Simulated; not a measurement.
# Sr2Nb2O7 (Cmc2_1): converging the G0W0 gap

Wanted: a G0W0 gap for Sr2Nb2O7 (Cmc2_1) that is converged in bands and cutoff, or an estimate of the limit.

Main program and level: unnamed code; G0W0 on LDA, plane waves, PAW.

### 1. Starting point

It takes space group Cmc2_1 (No. 36, orthorhombic). The conventional cell has a = 3.933 Å, b = 26.726 Å, c = 5.683 Å, α = 90.00°, β = 90.00°, γ = 90.00°. Nearest to Sr lie 12 O at 2.54 to 2.98 Å. Nearest to Sr lie 7 O at 2.44 to 3.03 Å. Nearest to Nb lie 6 O at 1.83 to 2.23 Å. Nearest to Nb lie 6 O at 1.84 to 2.19 Å. O has 2 Nb at 1.95 to 2.07 Å and 2 Sr at 2.54 Å nearest. O has 1 Nb at 1.83 Å and 3 Sr at 2.51 to 2.65 Å nearest. Farther neighbours and most contacts between anions are not listed.

Geometry: measured cell, ions relaxed with LDA. The runs that relaxed it are not among those shown. The default PAW set here is soft_2. Its files were made with PBE.

### 2. 146 empty bands, screening to 36 eV

Now the one-shot GW correction: screening in the RPA, then the self-energy of the levels asked for.

Contents of input.yaml:

```yaml
crystal:
  lattice:
    - [1.9665, -13.363, 0.0]
    - [1.9665, 13.363, 0.0]
    - [0.0, 0.0, 5.683]
  atoms:
    - { symbol: Sr, position: [0.5521877735, 0.4478122265, 0.5350979701] }
    - { symbol: Sr, position: [0.4478122265, 0.5521877735, 0.0350979701] }
    - { symbol: Sr, position: [0.2884570159, 0.7115429841, 0.4875494494] }
    - { symbol: Sr, position: [0.7115429841, 0.2884570159, 0.9875494494] }
    - { symbol: Nb, position: [0.1606484813, 0.8393515187, 0.5150898079] }
    - { symbol: Nb, position: [0.8393515187, 0.1606484813, 0.0150898079] }
    - { symbol: Nb, position: [0.9434264842, 0.0565735158, 0.5349215033] }
    - { symbol: Nb, position: [0.0565735158, 0.9434264842, 0.0349215033] }
    - { symbol: O, position: [0.0935471133, 0.9064528867, 0.3315407553] }
    - { symbol: O, position: [0.9064528867, 0.0935471133, 0.8315407553] }
    - { symbol: O, position: [0.2020724294, 0.7979275706, 0.2582045411] }
    - { symbol: O, position: [0.7979275706, 0.2020724294, 0.7582045411] }
    - { symbol: O, position: [0.5473132226, 0.4526867774, 0.0581390819] }
    - { symbol: O, position: [0.4526867774, 0.5473132226, 0.5581390819] }
    - { symbol: O, position: [0.9940311537, 0.0059688463, 0.2826369759] }
    - { symbol: O, position: [0.0059688463, 0.9940311537, 0.7826369759] }
    - { symbol: O, position: [0.8925161746, 0.1074838254, 0.3171551388] }
    - { symbol: O, position: [0.1074838254, 0.8925161746, 0.8171551388] }
    - { symbol: O, position: [0.3501854685, 0.6498145315, 0.0412420124] }
    - { symbol: O, position: [0.6498145315, 0.3501854685, 0.5412420124] }
    - { symbol: O, position: [0.7875113644, 0.2124886356, 0.234822764] }
    - { symbol: O, position: [0.2124886356, 0.7875113644, 0.734822764] }
kpoints:
  mp_grid: { grid: [4, 4, 2] }
hamiltonian:
  xc: lda
scf:
  occupations: { method: fixed }
gw:
  n_empty_bands: 146
  ecut_chi: 36
  qp_bands: [v4, c4]
  qp_kpoints: band_edges
  screening: { model: contour_deformation }
```

On the command line:

```sh
> dft run input.yaml --threads 24 --pin off --max-ram 82944MiB --backend cuda --events-out ev --progress --plain --runs-dir out --devices 1 --max-vram 78GiB
```

Numbers of over 12 decimals in the logs are rounded to 6 here.

Output:

```text
GPUs: using 1 of 1 available (devices: 1).
Engine: dft, aarch64-unknown-linux-gnu
Pseudopotentials: kind: paw
Pseudopotential: Sr, paw, valence charge 10, recommended cutoff 420 eV (normal), Sr.paw
Pseudopotential: Nb, paw, valence charge 13, recommended cutoff 420 eV (normal), Nb.paw
Pseudopotential: O, paw, valence charge 6, recommended cutoff 420 eV (normal), O.paw
Functional definition: SPW92
  exchange = slater_x
  correlation = pw_c
[...]
Crystal: 22 atoms, lattice volume = 298.680 Å³
Basis set: ecut = 420 eV, 5889 PW (Γ)
Bands: 110, of which v1, the nominal top of the filled ones, is band 88 counted from 1 (87 counted from 0)
Symmetry: 4 space group operations
Space group: Cmc21 (ITA 36), of the structure as read, at distance tolerance 6.7e-5 Å
k-points: 14 of 32
Non-local potential: Sr, projectors of the file, l = 0: 3, l = 1: 2, l = 2: 2
Non-local potential: Nb, projectors of the file, l = 0: 3, l = 1: 2, l = 2: 2, l = 3: 1
Non-local potential: O, projectors of the file, l = 0: 2, l = 1: 2, l = 2: 1
PAW form: soft (Blöchl's): semilocal exchange-correlation on the pseudo side does not see the compensation charge
PAW frozen core: Sr, regenerated for the run's functional, and the local potential with it (the file was generated under x = pbe(κ = 0.804, μ = 0.219515), c = pbe(β = 0.066725))
PAW frozen core: Nb, regenerated for the run's functional, and the local potential with it (the file was generated under x = pbe(κ = 0.804, μ = 0.219515), c = pbe(β = 0.066725))
PAW frozen core: O, regenerated for the run's functional, and the local potential with it (the file was generated under x = pbe(κ = 0.804, μ = 0.219515), c = pbe(β = 0.066725))
PAW one-centre angular grid: Sr, 110 points (default); XC on 64 Gauss nodes
PAW one-centre angular grid: Nb, 590 points (default); XC on 64 Gauss nodes
PAW one-centre angular grid: O, 110 points (default); XC on 64 Gauss nodes
Initial density: superposition of atomic densities (neutral atoms: chi_scale 0, normalization atom), corrected by the library's trained network
Initial wavefunctions: pseudopotential atomic-orbital guess
[...]
Functional: x = slater, c = lda
SCF iter   1: F=—  HF=-39353.000056 eV  |F-HF|=—  |Δ(HF+E_count)|=         —  Δρ=1.81e-2  dr2=1.01e0  ethr=1.77e-3  ⟨swp⟩=5.0  Hψ=6099  notcnv=0  defer=276
preconditioner: auto → Resta (q_TF=auto, 2.498 Å⁻¹)  ε∞=4.9  [insulator: Δε(μ)=2.431 eV  Ē_g=12.688 eV  n_scr=78 (ndim 8)  ℏωp=25.1 eV  f_vac=0.063  ε∞_Penn≈4.9]
SCF iter   2: F=—  HF=-39352.818269 eV  |F-HF|=—  |Δ(HF+E_count)|=   1.82e-1  Δρ=7.47e-3  dr2=1.34e-1  ethr=5.74e-4  ⟨swp⟩=2.1  Hψ=2437  notcnv=0  defer=274
SCF iter   3: F=—  HF=-39352.790860 eV  |F-HF|=—  |Δ(HF+E_count)|=   2.74e-2  Δρ=2.59e-3  dr2=1.88e-2  ethr=7.60e-5  ⟨swp⟩=2.0  Hψ=2201  notcnv=0  defer=280
SCF iter   4: F=—  HF=-39352.786490 eV  |F-HF|=—  |Δ(HF+E_count)|=   4.37e-3  Δρ=1.37e-3  dr2=5.20e-3  ethr=1.07e-5  ⟨swp⟩=2.8  Hψ=1965  notcnv=0  defer=280
SCF iter   5: F=—  HF=-39352.785456 eV  |F-HF|=—  |Δ(HF+E_count)|=   1.03e-3  Δρ=2.85e-4  dr2=2.65e-4  ethr=2.95e-6  ⟨swp⟩=2.0  Hψ=2200  notcnv=0  defer=280
SCF iter   6: F=—  HF=-39352.785454 eV  |F-HF|=—  |Δ(HF+E_count)|=   2.19e-6  Δρ=1.23e-4  dr2=6.75e-5  ethr=1.50e-7  ⟨swp⟩=2.1  Hψ=2417  notcnv=0  defer=271
[...]
SCF iter   9: F=—  HF=-39352.785446 eV  |F-HF|=—  |Δ(HF+E_count)|=   7.60e-8  Δρ=1.08e-5  dr2=4.02e-7  ethr=1.76e-9  ⟨swp⟩=2.0  Hψ=2021  notcnv=0  defer=239
SCF iter  10: F=—  HF=-39352.785446 eV  |F-HF|=—  |Δ(HF+E_count)|=   2.28e-8  Δρ=6.70e-6  dr2=1.41e-7  ethr=5.68e-11  ⟨swp⟩=15.4  Hψ=7922  notcnv=0
SCF iter  11: F=-39352.785446 eV  HF=-39352.785446 eV  |F-HF|=5.81e-9  |Δ(HF+E_count)|=   2.24e-9  Δρ=2.25e-6  dr2=1.81e-8  ethr=5.68e-11  ⟨swp⟩=2.0  Hψ=2828  notcnv=0
SCF 1 converged in 11 iterations: F = -39352.785446 eV  dr2 = 1.81e-8
  greatest PAW one-centre occupation: 0.998 electrons in one spin orbital (limit 2), on the Nb atom at site 7 (counted from 0), in its partial waves of l = 0
[...]
NSCF: frozen V_eff on 14 k-points
[...]
SCF converged after 11 iterations
[...]
6    92     12.6719   -14.0741    -4.5693   -20.7575  0.7739    14.8809    14.7860  root
     7    85      7.8714   -25.6446     4.8053   -20.7719  0.7527     7.8039     7.8039  root
     7    86      7.8714   -25.6446     4.8053   -20.7719  0.7527     7.8039     7.8039  root
     7    87      8.0333   -25.7319     4.8203   -20.8714  0.7535     7.9931     7.9931  root
     7    88      8.0333   -25.7319     4.8203   -20.8714  0.7535     7.9931     7.9931  root
     7    89     12.4450   -14.5022    -4.2095   -20.8310  0.7807    14.6481    14.5642  root
     7    90     12.4450   -14.5022    -4.2095   -20.8310  0.7807    14.6481    14.5642  root
     7    91     12.7458   -14.8157    -4.5159   -21.4243  0.7676    14.9361    14.8386  root
     7    92     12.7458   -14.8157    -4.5159   -21.4243  0.7676    14.9361    14.8386  root
     8    85      7.6448   -25.7113     4.8076   -20.8118  0.7534     7.5528     7.5530  root
     8    86      7.6609   -25.5767     4.7947   -20.6880  0.7523     7.5667     7.5669  root
     8    87      7.7361   -25.5491     4.8351   -20.5700  0.7519     7.5918     7.5921  root
     8    88      8.0713   -25.7177     4.8816   -20.7506  0.7521     7.9856     7.9858  root
     8    89     11.5699   -13.6801    -3.9559   -19.6452  0.7911    13.6405    13.5790  root
     8    90     11.6242   -13.8692    -4.1258   -20.0113  0.7871    13.7073    13.6405  root
     8    91     11.8327   -14.1392    -4.0691   -20.2327  0.7838    13.9265    13.8571  root
     8    92     11.9438   -13.5328    -4.3002   -19.9232  0.7880    14.1094    14.0339  root
     9    85      7.5468   -25.4117     4.7938   -20.5160  0.7513     7.4447     7.4450  root
     9    86      7.5468   -25.4117     4.7938   -20.5160  0.7513     7.4447     7.4450  root
     9    87      7.7379   -25.4931     4.8289   -20.5737  0.7510     7.6473     7.6474  root
     9    88      7.7379   -25.4931     4.8289   -20.5737  0.7510     7.6473     7.6474  root
     9    89     11.7403   -14.0109    -4.1623   -20.2269  0.7863    13.8644    13.7939  root
     9    90     11.7403   -14.0109    -4.1623   -20.2269  0.7863    13.8644    13.7939  root
     9    91     12.0335   -13.8549    -4.3337   -20.2626  0.7827    14.1866    14.1074  root
[...]
13    85      7.4206   -25.7347     4.8240   -20.8216  0.7538     7.3314     7.3316  root
    13    86      7.4206   -25.7347     4.8240   -20.8216  0.7538     7.3314     7.3316  root
    13    87      7.6041   -25.4057     4.8233   -20.4805  0.7510     7.5021     7.5023  root
    13    88      7.6041   -25.4057     4.8233   -20.4805  0.7510     7.5021     7.5023  root
    13    89     11.0974   -13.9813    -3.8481   -19.8136  0.7907    13.1396    13.0816  root
    13    90     11.0974   -13.9813    -3.8481   -19.8136  0.7907    13.1396    13.0816  root
    13    91     11.7062   -13.9543    -4.0041   -19.9979  0.7875    13.8134    13.7458  root
    13    92     11.7062   -13.9543    -4.0041   -19.9979  0.7875    13.8134    13.7458  root
```

Run time: 12 s. Hardware: 1 × NVIDIA GB200 (shared by 2 runs) with 24 threads of Arm Neoverse V2, shared host; peak memory 1.8 GiB; 34 s of CPU time.

This step gave:

```
bands summed                                 : 234
RPA ε∞ on this mesh (eigenvalues)            : 4.465, 4.975, 4.985
plane waves in the screening matrix          : 145
q-points in the mesh                         : 32
G0W0 gap on the mesh                         : 4.669 eV
k of the valence top                         : 0, -0.5, 0
k of the conduction bottom                   : 0, 0, 0
starting gap on the mesh                     : 2.652 eV
Z at the valence top                         : 0.7544
Z at the conduction bottom                   : 0.7969
least direct G0W0 gap on the computed points : 4.809 eV
```

The gap on the mesh goes from 2.65 eV to 4.67 eV, a correction of +2.02 eV. Between the two edge states, bare exchange in place of the xc potential would open the gap by 10.68 eV, and correlation takes back 8.66 eV.

### 3. 414 empty bands, screening to 72 eV

Bands and screening cutoff are moved together, since each hides the error of the other.

Changes to input.yaml since step 2:

```diff
@@ -35,4 +35,4 @@
 gw:
-  n_empty_bands: 146
-  ecut_chi: 36
+  n_empty_bands: 414
+  ecut_chi: 72
   qp_bands: [v4, c4]
```

Output:

```text
GPUs: using 1 of 1 available (devices: 1).
[...]
Crystal: 22 atoms, lattice volume = 298.680 Å³
Basis set: ecut = 420 eV, 5889 PW (Γ)
Bands: 110, of which v1, the nominal top of the filled ones, is band 88 counted from 1 (87 counted from 0)
Symmetry: 4 space group operations
[...]
k-points: 14 of 32
[...]
SCF iter   1: F=—  HF=-39353.000056 eV  |F-HF|=—  |Δ(HF+E_count)|=         —  Δρ=1.81e-2  dr2=1.01e0  ethr=1.77e-3  ⟨swp⟩=5.0  Hψ=6099  notcnv=0  defer=276
[...]
SCF iter   6: F=—  HF=-39352.785454 eV  |F-HF|=—  |Δ(HF+E_count)|=   2.19e-6  Δρ=1.23e-4  dr2=6.75e-5  ethr=1.50e-7  ⟨swp⟩=2.1  Hψ=2417  notcnv=0  defer=271
[...]
SCF iter   9: F=—  HF=-39352.785446 eV  |F-HF|=—  |Δ(HF+E_count)|=   7.60e-8  Δρ=1.08e-5  dr2=4.02e-7  ethr=1.76e-9  ⟨swp⟩=2.0  Hψ=2021  notcnv=0  defer=239
[...]
SCF iter  11: F=-39352.785446 eV  HF=-39352.785446 eV  |F-HF|=5.81e-9  |Δ(HF+E_count)|=   2.24e-9  Δρ=2.25e-6  dr2=1.81e-8  ethr=5.68e-11  ⟨swp⟩=2.0  Hψ=2828  notcnv=0
SCF 1 converged in 11 iterations: F = -39352.785446 eV  dr2 = 1.81e-8
[...]
NSCF: frozen V_eff on 14 k-points
[...]
SCF converged after 11 iterations
[...]
6    92     12.6719   -14.0741    -5.0000   -20.7575  0.7666    14.4111    14.3553  root
     7    85      7.8714   -25.6446     4.7375   -20.7719  0.7418     7.7358     7.7361  root
     7    86      7.8714   -25.6446     4.7375   -20.7719  0.7418     7.7358     7.7361  root
     7    87      8.0333   -25.7319     4.7636   -20.8714  0.7422     7.9363     7.9365  root
     7    88      8.0333   -25.7319     4.7636   -20.8714  0.7422     7.9363     7.9365  root
     7    89     12.4450   -14.5022    -4.6379   -20.8310  0.7730    14.1846    14.1359  root
     7    90     12.4450   -14.5022    -4.6379   -20.8310  0.7730    14.1846    14.1359  root
     7    91     12.7458   -14.8157    -4.9276   -21.4243  0.7596    14.4864    14.4268  root
[...]
13    89     11.0974   -13.9813    -4.2814   -19.8136  0.7836    12.6803    12.6483  root
    13    90     11.0974   -13.9813    -4.2814   -19.8136  0.7836    12.6803    12.6483  root
    13    91     11.7062   -13.9543    -4.4309   -19.9979  0.7804    13.3574    13.3189  root
    13    92     11.7062   -13.9543    -4.4309   -19.9979  0.7804    13.3574    13.3189  root
```

The job ended after 28 s (1 × NVIDIA GB200 (shared by 2 runs) with 24 threads; peak memory 2.6 GiB).

This step gave:

```
bands summed                                 : 502
RPA ε∞ on this mesh (eigenvalues)            : 4.438, 4.908, 4.939
plane waves in the screening matrix          : 407
q-points in the mesh                         : 32
G0W0 gap on the mesh                         : 4.273 eV
k of the valence top                         : 0, -0.5, 0
k of the conduction bottom                   : 0, 0, 0
starting gap on the mesh                     : 2.652 eV
Z at the valence top                         : 0.7428
Z at the conduction bottom                   : 0.7904
least direct G0W0 gap on the computed points : 4.418 eV
```

Against the run with 4×4×2 mesh, 146 empty bands, screening to 36 eV, the gap moves by −0.40 eV.

### 4. 891 empty bands, screening to 120 eV

Changes to input.yaml since step 3:

```diff
@@ -35,4 +35,4 @@
 gw:
-  n_empty_bands: 414
-  ecut_chi: 72
+  n_empty_bands: 891
+  ecut_chi: 120.0
   qp_bands: [v4, c4]
```

Output:

```text
GPUs: using 1 of 1 available (devices: 1).
[...]
Crystal: 22 atoms, lattice volume = 298.680 Å³
Basis set: ecut = 420 eV, 5889 PW (Γ)
Bands: 110, of which v1, the nominal top of the filled ones, is band 88 counted from 1 (87 counted from 0)
Symmetry: 4 space group operations
[...]
k-points: 14 of 32
[...]
7    90     12.4450   -14.5022    -4.9243   -20.8310  0.7682    13.8813    13.8495  root
     7    91     12.7458   -14.8157    -5.2215   -21.4243  0.7543    14.1718    14.1329  root
[...]
13    89     11.0974   -13.9813    -4.5561   -19.8136  0.7793    12.3942    12.3735  root
    13    90     11.0974   -13.9813    -4.5561   -19.8136  0.7793    12.3942    12.3735  root
    13    91     11.7062   -13.9543    -4.7051   -19.9979  0.7760    13.0700    13.0447  root
    13    92     11.7062   -13.9543    -4.7051   -19.9979  0.7760    13.0700    13.0447  root
[key lines of the parts left out:]
SCF converged after 11 iterations
```

Elapsed: 83 s, on 1 × NVIDIA GB200 (shared by 2 runs) with 24 threads; peak memory 4.4 GiB.

This step gave:

```
bands summed                                 : 979
RPA ε∞ on this mesh (eigenvalues)            : 4.400, 4.863, 4.890
plane waves in the screening matrix          : 887
G0W0 gap on the mesh                         : 4.253 eV
k of the valence top                         : 0, -0.5, 0
k of the conduction bottom                   : 0, 0, 0
starting gap on the mesh                     : 2.652 eV
least direct G0W0 gap on the computed points : 4.392 eV
```

Against the run with 4×4×2 mesh, 414 empty bands, screening to 72 eV, the gap moves by −0.02 eV.

### 5. Changing the k mesh: 2×2×2 mesh, 414 empty bands, screening to 72 eV

A second mesh at equal bands and cutoff isolates the sampling error. Bands and cutoff differ from the step before, so it is read against an earlier run that matches them.

Changes to input.yaml since step 4:

```diff
@@ -29,3 +29,3 @@
 kpoints:
-  mp_grid: { grid: [4, 4, 2] }
+  mp_grid: { grid: [2, 2, 2] }
 hamiltonian:
@@ -35,4 +35,4 @@
 gw:
-  n_empty_bands: 891
-  ecut_chi: 120.0
+  n_empty_bands: 414
+  ecut_chi: 72
   qp_bands: [v4, c4]
```

Output:

```text
GPUs: using 1 of 1 available (devices: 1).
[...]
Crystal: 22 atoms, lattice volume = 298.680 Å³
Basis set: ecut = 420 eV, 5889 PW (Γ)
Bands: 110, of which v1, the nominal top of the filled ones, is band 88 counted from 1 (87 counted from 0)
Symmetry: 4 space group operations
[...]
k-points: 6 of 8
[...]
0    91     11.4838   -13.2220    -4.3199   -19.1065  0.7887    13.0824    13.0485  root
     0    92     11.5965   -13.8329    -4.5197   -19.9927  0.7779    13.2827    13.2367  root
[...]
5    89     11.1019   -13.8633    -4.3642   -19.8031  0.7812    12.7146    12.6775  root
     5    90     11.1019   -13.8633    -4.3642   -19.8031  0.7812    12.7146    12.6775  root
     5    91     11.6982   -13.8404    -4.5139   -19.9929  0.7781    13.3827    13.3368  root
     5    92     11.6982   -13.8404    -4.5139   -19.9929  0.7781    13.3827    13.3368  root
[key lines of the parts left out:]
SCF converged after 11 iterations
```

Wall time 6.7 s (1 × NVIDIA GB200 (shared by 2 runs) with 24 threads); peak memory 1.8 GiB; 19 s of CPU time.

This step gave:

```yaml
bands_summed: 502
rpa_eps_infinity_on_this_mesh_eigenvalues: 4.435, 4.746, 4.947
plane_waves_in_the_screening_matrix: 407
g0w0_gap_on_the_mesh: 4.304 eV
k_of_the_valence_top: 0, -0.5, 0
k_of_the_conduction_bottom: 0, 0, 0
starting_gap_on_the_mesh: 2.648 eV
least_direct_g0w0_gap_on_the_computed_points: 4.425 eV
```

Against the run with 4×4×2 mesh, 414 empty bands, screening to 72 eV, the gap moves by +0.03 eV.

(Part 1 of 2 ends here.)

[Paths, hosts, dates, memory and timing lines, banners, echoed tables and standing remarks are left out of the program output.]

[Logs are printed without paths, hosts, clocks, repeated set-up lines and the standing remarks that a program may print on its own settings, such as how far it seeks lower states.]

[Runs of the session that timed out or met a known fault of the program may be left out.]

[Cells called generated may have been cut or substituted from an entry of the Crystallography Open Database or the Materials Project.]

[Hosts, paths, dates, database ids (printed as entryN), source tags and the programs' standing remarks are cut or masked in the printed files.]
